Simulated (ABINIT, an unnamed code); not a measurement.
# RbBH4 (F-43m): one GW calculation in two programs, part 2 of 2

Wanted: a cross-check of GW on RbBH4 (F-43m) between programs and kinds of potentials.

ABINIT 10.8.3.22 (patched build) and the unnamed code; PBEsol and many-body steps on it, plane waves. Known limits of the many-body steps: not at the basis limit; no spin-orbit coupling; coarse k mesh.

So far. Step 3 (Screening, 2×2×2 mesh, 62 bands, screening to 114.3 eV): Local fields lower ε∞ by 13 %. On a Γ-centred mesh this coarse the value itself is usually too large, while a short band sum pulls it down. Step 4 (ABINIT, norm-conserving, Godby-Needs plasmon pole): The gap on the mesh goes from 5.91 eV to 8.62 eV, a correction of +2.71 eV.

### Step 6. ABINIT, norm-conserving, contour deformation

This step: G0W0 on PBEsol, plane waves, norm-conserving pseudopotentials.

run.abi

```
acell 3*1.0 Angstrom
rprim 
  -0.000000000000 3.453240220000 3.453240220000
  3.453240220000 -0.000000000000 3.453240220000
  3.453240220000 3.453240220000 -0.000000000000
ntypat 3
znucl 37 5 1
natom 6
typat 1 2 3 3 3 3
xred 
  0.000000000000 0.000000000000 0.000000000000
  0.500000000000 0.500000000000 0.500000000000
  0.602415200000 0.602415200000 0.602415200000
  0.192754400000 0.602415200000 0.602415200000
  0.602415200000 0.602415200000 0.192754400000
  0.602415200000 0.192754400000 0.602415200000
pp_dirpath "pseudos"
pseudos "Rb.upf, B.upf, H.upf"
ecut 34
ngkpt 2 2 2
nshiftk 1
shiftk 0 0 0
kptopt 1
chksymbreak 0
istwfk *1
occopt 1
irdwfk 1
optdriver 4
nband 62
gwcalctyp 2
ecutsigx 34
symsigma 1
nkptgw 2
kptgw 
  0.0000000000 0.0000000000 0.0000000000
  0.5000000000 0.5000000000 0.0000000000
bdgw 
  6 12
  7 10
ecuteps 4.2
irdscr 1
indata_prefix "in"
outdata_prefix "out"
tmpdata_prefix "tmp"
```

The run is started by

```console
$ abinit run.abi > log
```

Numbers of over 12 decimals in the logs are rounded to 6 here.

What it wrote:

```text
.Version 10.8.3.22 of ABINIT. v10.8.2 released Aug 2026.

 Symmetries : space group F-4 3 m (#216); Bravais cF (face-center cubic)
[... echo of the input left out ...]
== DATASET  1 ==================================================================
-   mpi_nproc: 1, omp_nthreads: -1 (-1 if OMP is not activated)

--- !DatasetInfo
iteration_state: {dtset: 1, }
dimensions: {natom: 6, nkpt: 3, mband: 62, nsppol: 1, nspinor: 1, nspden: 1, mpw: 5290, }
cutoff_energies: {ecut:  34.0, pawecutdg:  -1.0, }
electrons: {nelect:   1.60000000E+01, charge:   0.00000000E+00, occopt:   1.00000000E+00, tsmear:   1.00000000E-02, }

 SIGMA: Calculation of the GW corrections

 Based on a program developped by R.W. Godby, V. Olevano, G. Onida, and L. Reining.
 Incorporated in ABINIT by V. Olevano, G.-M. Rignanese, and M. Torrent.
.Using double precision arithmetic ; gwpc =  8

[... cell and pseudopotentials left out ...]
--------------------------------------------------------------------------------

 ==== K-mesh for the wavefunctions ====
 Number of points in the irreducible wedge :     3
[... list of points left out ...]
 Together with 24 symmetry operations and time-reversal symmetry
 yields     8 points in the full Brillouin Zone.

 ==== Q-mesh for screening function ====
 Number of points in the irreducible wedge :     3
[... list of points left out ...]
 Together with 24 symmetry operations and time-reversal symmetry
 yields     8 points in the full Brillouin Zone.

 vcoul_init : cutoff-mode = AUXILIARY_FUNCTION
 q-points for optical limit:   1
     1)      0.000010    0.000020    0.000030
 setmesh: FFT mesh size selected  =    50x   50x   50
          total number of points  =       125000

 Number of electrons calculated from density =   16.0000; Expected =   16.0000
[...]
number of omega for Sigma on real axis              0
 max omega for Sigma on real axis  [eV]           0.00
 zcut for avoiding poles [eV]                     0.10

 EPSILON^-1 parameters (SCR file):
 dimension of the eps^-1 matrix on file            259
 dimension of the eps^-1 matrix used               259
 number of plane-waves for wavefunctions          5209
 number of bands                                    62
 number of q-points in IBZ                           3
 number of frequencies                              24
 number of real frequencies                         16
 number of imag frequencies                          8

 matrix elements of self-energy operator (all in [eV])

 Perturbative Calculation

--- !SelfEnergy_ee
iteration_state: {dtset: 1, }
kpoint     : [   0.000,    0.000,    0.000, ]
spin       : 1
KS_gap     :    6.167
QP_gap     :    8.911
Delta_QP_KS:    2.744
data: !SigmaeeData |
     Band     E0 <VxcDFT>   SigX SigC(E0)      Z dSigC/dE  Sig(E)    E-E0       E
        6  -2.776 -12.269 -16.117   2.134   0.810  -0.234 -13.657  -1.388  -4.164
        6   0.000   0.000   0.000   0.000   0.000   0.000   0.000   0.000   0.000
        7  -2.776 -12.269 -16.117   2.134   0.810  -0.234 -13.657  -1.388  -4.164
[...]
--- !SelfEnergy_ee
iteration_state: {dtset: 1, }
kpoint     : [   0.500,    0.500,    0.000, ]
spin       : 1
KS_gap     :    6.018
QP_gap     :    8.716
Delta_QP_KS:    2.698
data: !SigmaeeData |
     Band     E0 <VxcDFT>   SigX SigC(E0)      Z dSigC/dE  Sig(E)    E-E0       E
[...]
10   5.481  -7.575  -3.010  -2.799   0.866  -0.155  -6.046   1.529   7.010
       10   0.000   0.000   0.000  -0.000   0.000   0.000  -0.000  -0.000  -0.000

== END DATASET(S) ==============================================================
================================================================================

 -outvars: echo values of variables after computation  --------
           etotal      0.0000000000E+00
            nband          62
             nkpt           3
          spgroup         216
 [... the other variables as echoed above ...]

 Calculation completed.
```

This step gave:

```yaml
g0w0_gap_on_the_points_computed: 8.606 eV
starting_gap_on_the_mesh: 5.909 eV
k_of_the_valence_top: 0, 0, 0
k_of_the_conduction_bottom: 0.5, 0.5, 0
z_at_the_valence_top: 0.81
z_at_the_conduction_bottom: 0.874
least_direct_g0w0_gap_on_the_computed_points: 8.716 eV
```

Against G0W0 in ABINIT (2×2×2 mesh, 62 bands, screening to 114.3 eV, Godby-Needs plasmon pole), the gap moves by −0.011 eV.

### Step 7. The unnamed code, norm-conserving, Godby-Needs plasmon pole

This step: unnamed code; G0W0 on PBEsol, plane waves, norm-conserving pseudopotentials.

Now the one-shot GW correction: screening in the RPA, then the self-energy of the levels asked for.

input.yaml

```yaml
crystal:
  lattice:
    - [0.0, 3.45324022, 3.45324022]
    - [3.45324022, 0.0, 3.45324022]
    - [3.45324022, 3.45324022, 0.0]
  atoms:
    - { symbol: Rb, position: [0.0, 0.0, 0.0] }
    - { symbol: B, position: [0.5, 0.5, 0.5] }
    - { symbol: H, position: [0.6024152, 0.6024152, 0.6024152] }
    - { symbol: H, position: [0.1927544, 0.6024152, 0.6024152] }
    - { symbol: H, position: [0.6024152, 0.6024152, 0.1927544] }
    - { symbol: H, position: [0.6024152, 0.1927544, 0.6024152] }
kpoints:
  mp_grid: { grid: [2, 2, 2] }
hamiltonian:
  xc: pbesol
  pseudopotentials: { kind: nc, accuracy: standard }
scf:
  occupations: { method: fixed }
gw:
  n_empty_bands: 54
  ecut_chi: 114.29
  qp_bands: [v2, c2]
  qp_kpoints: [[0.0, 0.0, 0.0], [0.5, 0.5, 0.0]]
  screening: { model: godby_needs }
  pair_densities: pseudo
  plasmon_pole_fit_frequency: 16.3667
basis:
  ecutwfc: 925.19
```

The run is started by

```console
$ dft run input.yaml --threads 1 --pin off --max-ram 1382MiB --backend cpu --events-out ev --progress --plain --runs-dir out
```

What it wrote:

```text
Warning: basis.ecutwfc = 925.19 eV is below the records' recommended 1034.032677 eV, and the density's cutoff is lower with it unless basis.ecutrho_ratio is high enough to keep the records' density cutoff: compare with a run at a higher cutoff
Engine: dft, aarch64-unknown-linux-gnu
Pseudopotentials: kind: nc
Pseudopotential: Rb, nc, valence charge 9, recommended cutoff 625.861884 eV (normal), Rb.nc.paw (PseudoDojo's, or run here from an input of PseudoDojo's; its table is named by hamiltonian.pseudopotentials.accuracy)
Pseudopotential: B, nc, valence charge 3, recommended cutoff 1034.032677 eV (normal), B.nc.paw (PseudoDojo's, or run here from an input of PseudoDojo's; its table is named by hamiltonian.pseudopotentials.accuracy)
Pseudopotential: H, nc, valence charge 1, recommended cutoff 979.609905 eV (normal), H.nc.paw (PseudoDojo's, or run here from an input of PseudoDojo's; its table is named by hamiltonian.pseudopotentials.accuracy)
Functional definition: PBEsol
  exchange = pbesol_x
  correlation = pbesol_c
Crystal: 6 atoms, lattice volume = 82.359 Å³
Basis set: ecut = 925.19 eV, 5209 PW (Γ)
Bands: 14, of which v1, the nominal top of the filled ones, is band 8 counted from 1 (7 counted from 0)
Symmetry: 24 space group operations
Space group: F-43m (ITA 216), of the structure as read, at distance tolerance 4.4e-5 Å
k-points: 3 of 8
Non-local potential: Rb, projectors of the file, l = 0: 2, l = 1: 2, l = 2: 2
Non-local potential: B, projectors of the file, l = 0: 2, l = 1: 2
Non-local potential: H, projectors of the file, l = 0: 2, l = 1: 1
Initial density: superposition of atomic densities (chi_scale 0.1, normalization cell, long waves kept (reshape's long-wave potential 0.00 eV rms))
Initial wavefunctions: pseudopotential atomic-orbital guess
Functional: x = pbesol(κ = 0.804, μ = 0.123457), c = pbesol(β = 0.046)
SCF iter   1: F=—  HF=-882.941973 eV  |F-HF|=—  |Δ(HF+E_count)|=         —  Δρ=7.45e-2  dr2=6.57e0  ethr=3.10e-3  ⟨swp⟩=5.3  Hψ=240  notcnv=0  defer=8
preconditioner: auto → none  [insulator: Δε(μ)=7.798 eV  Ē_g=14.019 eV  n_scr=14 (ndim 8)  ℏωp=15.3 eV  f_vac=0.000  ε∞_Penn≈2.2]
SCF iter   2: F=—  HF=-880.741392 eV  |F-HF|=—  |Δ(HF+E_count)|=    2.20e0  Δρ=2.83e-2  dr2=5.08e-1  ethr=3.10e-3  ⟨swp⟩=4.0  Hψ=105  notcnv=0  defer=11
SCF iter   3: F=—  HF=-880.605256 eV  |F-HF|=—  |Δ(HF+E_count)|=   1.36e-1  Δρ=8.62e-3  dr2=5.35e-2  ethr=3.10e-3  ⟨swp⟩=2.7  Hψ=73  notcnv=0  defer=9
SCF iter   4: F=—  HF=-880.595766 eV  |F-HF|=—  |Δ(HF+E_count)|=   9.49e-3  Δρ=8.05e-4  dr2=4.63e-4  ethr=3.34e-4  ⟨swp⟩=3.7  Hψ=68  notcnv=0  defer=11
SCF iter   5: F=—  HF=-880.596528 eV  |F-HF|=—  |Δ(HF+E_count)|=   7.61e-4  Δρ=2.12e-4  dr2=2.23e-5  ethr=2.89e-6  ⟨swp⟩=3.7  Hψ=82  notcnv=0  defer=10
SCF iter   6: F=—  HF=-880.596527 eV  |F-HF|=—  |Δ(HF+E_count)|=   3.57e-7  Δρ=4.37e-5  dr2=5.96e-7  ethr=1.39e-7  ⟨swp⟩=2.0  Hψ=53  notcnv=0  defer=9
SCF iter   7: F=-880.596528 eV  HF=-880.596528 eV  |F-HF|=9.93e-9  |Δ(HF+E_count)|=   3.35e-7  Δρ=4.66e-6  dr2=1.78e-8  ethr=6.25e-10  ⟨swp⟩=12.7  Hψ=313  notcnv=0
SCF 1 converged in 7 iterations: F = -880.596528 eV  dr2 = 1.78e-8
NSCF: frozen V_eff on 3 k-points
G₀W₀ screening: q 1/3
[... further progress lines ...]
NSCF: frozen V_eff on 1 k-points
NSCF: frozen V_eff on 1 k-points
SCF converged after 7 iterations
Free energy (F): -880.596528 eV
Harris-Foulkes:  -880.596528 eV  (|F-HF|=9.93e-9)
Internal energy: -880.596528 eV  (E = F + TS)
E sigma→0 (E₀):  -880.596528 eV
Fermi energy:    -0.827695 eV
--- Per-component energies (eV) ---
  E_band       = -120.530875
  E_kinetic    = 315.256501
  E_local      = -523.740891  (includes V_loc(G=0)·N_el)
  E_nonlocal   = -40.661039
  E_hartree    = 179.847271
  E_xc         = -261.962542
  E_vxc        = -231.082142  (∫ρ·V_xc dr)
  E_ewald      = -549.335828
  E_smearing   = -0.000000  (= −TS)
  E_closure    = 0.000000  (closes the sum)
  Σ components = -880.596528   (vs F -880.596528, Δ=0.00e0)
--- Band table (eV) ---
  k-point 0: bands = [... 4 lower, -6.5425, -0.8277, -0.8277, -0.8277, 5.3297, 6.6646, 6.6646, 6.6646, ... 2 higher]
  k-point 1: bands = [... 4 lower, -5.7931, -1.9363, -1.0859, -1.0859, 6.3565, 7.5053, 8.8544, 8.8544, ... 2 higher]
  k-point 2: bands = [... 4 lower, -6.1550, -1.5814, -0.9383, -0.9383, 5.0664, 7.4067, 8.9021, 9.3741, ... 2 higher]
--- G₀W₀: ω_p = 16.3667 eV, 8 q-points, 54 empty bands' worth ---
  eigenvalues of the whole cell's RPA ε∞ on this k-mesh (on a slab, of 1 + 4πα/V) = 2.3355, 2.3355, 2.3355; static W/v taken at q = 0 is 0.428177
  GN-PPA: 42480/422869 pairs with Re ω̃² < 0 across q-mesh
  bands read: the sum over 62 bands ends inside a degenerate multiplet in 2 slots, whose members it reads at an even weight; the widest, k=0: bands 62 to 64 (counted from 1) at 1/3 each
    ik  band        ε_KS         Σx   Σc(E_QP)       V_xc       Z   E_QP_lin       E_QP  E_QP is
     0     7     -0.8277   -16.8763     2.8176   -12.2612  0.8090    -2.6533    -2.6252  root
     0     8     -0.8277   -16.8763     2.8176   -12.2612  0.8090    -2.6533    -2.6252  root
     0     9      5.3297    -3.4808    -3.0716    -7.6971  0.8539     6.4825     6.4743  root
     0    10      6.6646    -3.3276    -3.0092    -7.7768  0.8601     8.1184     8.1046  root
     2     7     -0.9383   -16.7941     2.7875   -12.2058  0.8102    -2.7667    -2.7391  root
     2     8     -0.9383   -16.7941     2.7875   -12.2058  0.8102    -2.7667    -2.7391  root
     2     9      5.0664    -2.8584    -2.8353    -6.7906  0.8652     6.1705     6.1634  root
     2    10      7.4067    -3.0128    -3.2553    -7.5794  0.8576     8.7304     8.7180  root
```

Elapsed: 4.2 s, on 1 thread; peak memory 0.3 GiB.

The column dr2 measures how far the density is from self-consistency, as an energy; F and HF (Harris–Foulkes) agree once it is small.

This step gave:

| Quantity | Value |
| --- | --- |
| G0W0 gap on the points computed | 8.789 eV |
| starting gap on the mesh | 5.894 eV |
| Z at the valence top | 0.8090 |
| Z at the conduction bottom | 0.8652 |
| k of the valence top | 0, 0, 0 |
| k of the conduction bottom | 0, -0.5, -0.5 |
| gap by the linearised equation | 8.824 eV |

Against G0W0 in ABINIT (2×2×2 mesh, 62 bands, screening to 114.3 eV, Godby-Needs plasmon pole), the gap moves by +0.172 eV.

### Step 8. The unnamed code, PAW, contour deformation

This step: G0W0 on PBEsol, plane waves, PAW.

Edit input.yaml of step 7 so:

```diff
@@ -16,3 +16,2 @@
   xc: pbesol
-  pseudopotentials: { kind: nc, accuracy: standard }
 scf:
@@ -24,6 +23,2 @@
   qp_kpoints: [[0.0, 0.0, 0.0], [0.5, 0.5, 0.0]]
-  screening: { model: godby_needs }
-  pair_densities: pseudo
-  plasmon_pole_fit_frequency: 16.3667
-basis:
-  ecutwfc: 925.19
+  screening: { model: contour_deformation }
```

What it wrote:

```text
[...]
Crystal: 6 atoms, lattice volume = 82.359 Å³
Basis set: ecut = 420 eV, 1639 PW (Γ)
Bands: 14, of which v1, the nominal top of the filled ones, is band 8 counted from 1 (7 counted from 0)
Symmetry: 24 space group operations
[...]
k-points: 3 of 8
[...]
SCF iter   1: F=—  HF=-3434.439966 eV  |F-HF|=—  |Δ(HF+E_count)|=         —  Δρ=4.54e-3  dr2=1.01e-2  ethr=1.77e-3  ⟨swp⟩=4.7  Hψ=220  notcnv=0  defer=10
[...]
SCF iter   6: F=-3434.439827 eV  HF=-3434.439827 eV  |F-HF|=3.29e-8  |Δ(HF+E_count)|=   5.10e-7  Δρ=6.92e-6  dr2=2.80e-8  ethr=6.25e-10  ⟨swp⟩=7.3  Hψ=252  notcnv=0
SCF 1 converged in 6 iterations: F = -3434.439827 eV  dr2 = 2.80e-8
[...]
NSCF: frozen V_eff on 3 k-points
G₀W₀ screening: q 1/3
[... further progress lines ...]
[...]
SCF converged after 6 iterations
Free energy (F): -3434.439827 eV
[...]
Internal energy: -3434.439827 eV  (E = F + TS)
E sigma→0 (E₀):  -3434.439827 eV
Fermi energy:    -0.863320 eV
[...]
--- Band table (eV) ---
  k-point 0: bands = [... 4 lower, -6.5738, -0.8633, -0.8633, -0.8633, 5.2923, 6.6250, 6.6250, 6.6250, ... 2 higher]
  k-point 1: bands = [... 4 lower, -5.8237, -1.9715, -1.1208, -1.1208, 6.3160, 7.4669, 8.8090, 8.8090, ... 2 higher]
  k-point 2: bands = [... 4 lower, -6.1858, -1.6161, -0.9731, -0.9731, 5.0273, 7.3685, 8.8616, 9.3327, ... 2 higher]
--- G₀W₀: contour deformation, 5 samples at zero and on the imaginary axis and 1 off it, 8 q-points, 54 empty bands' worth ---
[...]
0     7     -0.8633   -17.0949     2.8296   -12.5214  0.7994    -2.6467    -2.6073  root
     0     8     -0.8633   -17.0949     2.8296   -12.5214  0.7994    -2.6467    -2.6073  root
     0     9      5.2923    -4.3619    -3.0837    -8.6381  0.8477     6.4982     6.4847  root
     0    10      6.6250    -3.6916    -3.0586    -8.1771  0.8532     8.0721     8.0519  root
     2     7     -0.9731   -17.1165     2.8011   -12.5748  0.8003    -2.7530    -2.7138  root
     2     8     -0.9731   -17.1165     2.8011   -12.5748  0.8003    -2.7530    -2.7138  root
     2     9      5.0273    -3.1202    -2.8683    -7.0791  0.8585     6.1286     6.1179  root
     2    10      7.3685    -3.9316    -3.2775    -8.5560  0.8514     8.7341     8.7154  root
```

Run time: 2.4 s. Hardware: 1 thread; peak memory 0.28 GiB.

This step gave:

```
G0W0 gap on the points computed : 8.725 eV
starting gap on the mesh        : 5.891 eV
Z at the valence top            : 0.7994
Z at the conduction bottom      : 0.8585
k of the valence top            : 0, 0, 0
k of the conduction bottom      : 0, -0.5, -0.5
gap by the linearised equation  : 8.775 eV
```

Against G0W0 in ABINIT (2×2×2 mesh, 62 bands, screening to 114.3 eV, contour deformation), the gap moves by +0.119 eV.

### Step 9. The unnamed code, norm-conserving, contour deformation

This step: G0W0 on PBEsol, plane waves, norm-conserving pseudopotentials.

Edit input.yaml of step 8 so:

```diff
@@ -16,2 +16,3 @@
   xc: pbesol
+  pseudopotentials: { kind: nc, accuracy: standard }
 scf:
@@ -24 +25,4 @@
   screening: { model: contour_deformation }
+  pair_densities: pseudo
+basis:
+  ecutwfc: 925.19
```

What it wrote:

```text
[...]
Crystal: 6 atoms, lattice volume = 82.359 Å³
Basis set: ecut = 925.19 eV, 5209 PW (Γ)
Bands: 14, of which v1, the nominal top of the filled ones, is band 8 counted from 1 (7 counted from 0)
Symmetry: 24 space group operations
[...]
k-points: 3 of 8
[...]
0     9      5.3297    -3.4808    -3.0857    -7.6971  0.8473     6.4722     6.4602  root
     0    10      6.6646    -3.3276    -3.0290    -7.7768  0.8535     8.1047     8.0847  root
     2     7     -0.9383   -16.7941     2.8106   -12.2058  0.8003    -2.7571    -2.7161  root
     2     8     -0.9383   -16.7941     2.8106   -12.2058  0.8003    -2.7571    -2.7161  root
     2     9      5.0664    -2.8584    -2.8482    -6.7906  0.8587     6.1610     6.1504  root
     2    10      7.4067    -3.0128    -3.2723    -7.5794  0.8513     8.7181     8.7010  root
[key lines of the parts left out:]
SCF converged after 7 iterations
Free energy (F): -880.596528 eV
Fermi energy:    -0.827695 eV
```

Run time: 4 s. Hardware: 1 thread; peak memory 0.3 GiB.

Numbers from this step:

```yaml
g0w0_gap_on_the_points_computed: 8.755 eV
starting_gap_on_the_mesh: 5.894 eV
k_of_the_valence_top: 0, 0, 0
k_of_the_conduction_bottom: 0, -0.5, -0.5
gap_by_the_linearised_equation: 8.806 eV
```

Against G0W0 in ABINIT (2×2×2 mesh, 62 bands, screening to 114.3 eV, contour deformation), the gap moves by +0.149 eV.

### Step 10. Side by side

Times are wall times on the hardware named with each run, good to a factor of about two.

| run | mesh | bands | screening cutoff (eV) | DFT gap (eV) | gap on the mesh (eV) | direct (eV) | ε∞ used | time |
| --- | --- | --- | --- | --- | --- | --- | --- | --- |
| ABINIT, norm-conserving, Godby-Needs plasmon pole | 2×2×2 | 62 | 114.3 | 5.909 | 8.617 | 8.728 | 2.33 | - |
| ABINIT, norm-conserving, contour deformation | 2×2×2 | 62 | 114.3 | 5.909 | 8.606 | 8.716 | 2.33 | - |
| unnamed code, norm-conserving, Godby-Needs plasmon pole | 2×2×2 | 62 | 114.29 | 5.894 | 8.789 | - | 2.34 | 4.2 s |
| unnamed code, PAW, contour deformation | 2×2×2 | 62 | 114.29 | 5.891 | 8.725 | - | 2.34 | 2.4 s |
| unnamed code, norm-conserving, contour deformation | 2×2×2 | 62 | 114.29 | 5.894 | 8.755 | - | 2.34 | 4 s |

### Step 11. Summary of results

| Quantity | Value |
| --- | --- |
| ABINIT, norm-conserving, Godby-Needs plasmon pole | 8.617 eV |
| ABINIT, norm-conserving, contour deformation | 8.606 eV |
| unnamed code, norm-conserving, Godby-Needs plasmon pole | 8.789 eV |
| unnamed code, PAW, contour deformation | 8.725 eV |
| unnamed code, norm-conserving, contour deformation | 8.755 eV |
| known limits | not at the basis limit; no spin-orbit coupling; coarse k mesh |

What this shows: unnamed code, norm-conserving, Godby-Needs plasmon pole lies +0.172 eV from ABINIT, norm-conserving, Godby-Needs plasmon pole; the starts differ by −0.015 eV and the shifts by +0.186 eV. The unnamed code solves the quasiparticle equation for its root while ABINIT linearises it; linearised, the unnamed code gives 8.824 eV, +0.207 eV from ABINIT. The unnamed code, PAW, contour deformation lies +0.119 eV from ABINIT, norm-conserving, contour deformation; the starts differ by −0.018 eV and the shifts by +0.137 eV. The unnamed code solves the quasiparticle equation for its root while ABINIT linearises it; linearised, the unnamed code gives 8.775 eV, +0.169 eV from ABINIT. The unnamed code, norm-conserving, contour deformation lies +0.149 eV from ABINIT, norm-conserving, contour deformation; the starts differ by −0.015 eV and the shifts by +0.163 eV. The unnamed code solves the quasiparticle equation for its root while ABINIT linearises it; linearised, the unnamed code gives 8.806 eV, +0.200 eV from ABINIT. Rows with PAW differ in potentials and in the treatment of core-valence exchange; only pairs with norm-conserving files and the same frequency model test the programs themselves. The unnamed code builds its density on the GW mesh itself and its time holds the whole chain; ABINIT read a density from a denser mesh. Bands and cutoff are finite, so the gap is not at the basis limit. The miss can reach some tenths of an eV and take either sign; the mesh is an error of its own. In the G0W0 runs levels were corrected at 2 k points alone, so a gap called «on the mesh» is the least over those, and an edge elsewhere would be missed. The 2×2×2 mesh is coarse for this cell (its supercell is 10 Å along the shortest edge). The RPA ε∞ on it, from the PBEsol start, is 2.34; such meshes misread the long-range screening, most where the gap is narrow. The many-body steps are scalar-relativistic: spin-orbit coupling is not in them.

[Paths, hosts, dates, memory and timing lines, banners, echoed tables and standing remarks are left out of the program output.]

[Logs are printed without paths, hosts, clocks, repeated set-up lines and the standing remarks that a program may print on its own settings, such as how far it seeks lower states.]

[Runs of the session that timed out or met a known fault of the program may be left out.]

[Hosts, paths, dates, database ids (printed as entryN), source tags and the programs' standing remarks are cut or masked in the printed files.]

[G0W0 gaps are taken among the corrected bands and points alone; a level outside them can change the order at an edge.]

[Where the unnamed code stands beside ABINIT at settings called matched, ABINIT's density can come from a denser mesh and the files from another edition; pairs whose starting gaps differed by over 0.03 eV were left out, so agreement reads better than it is.]
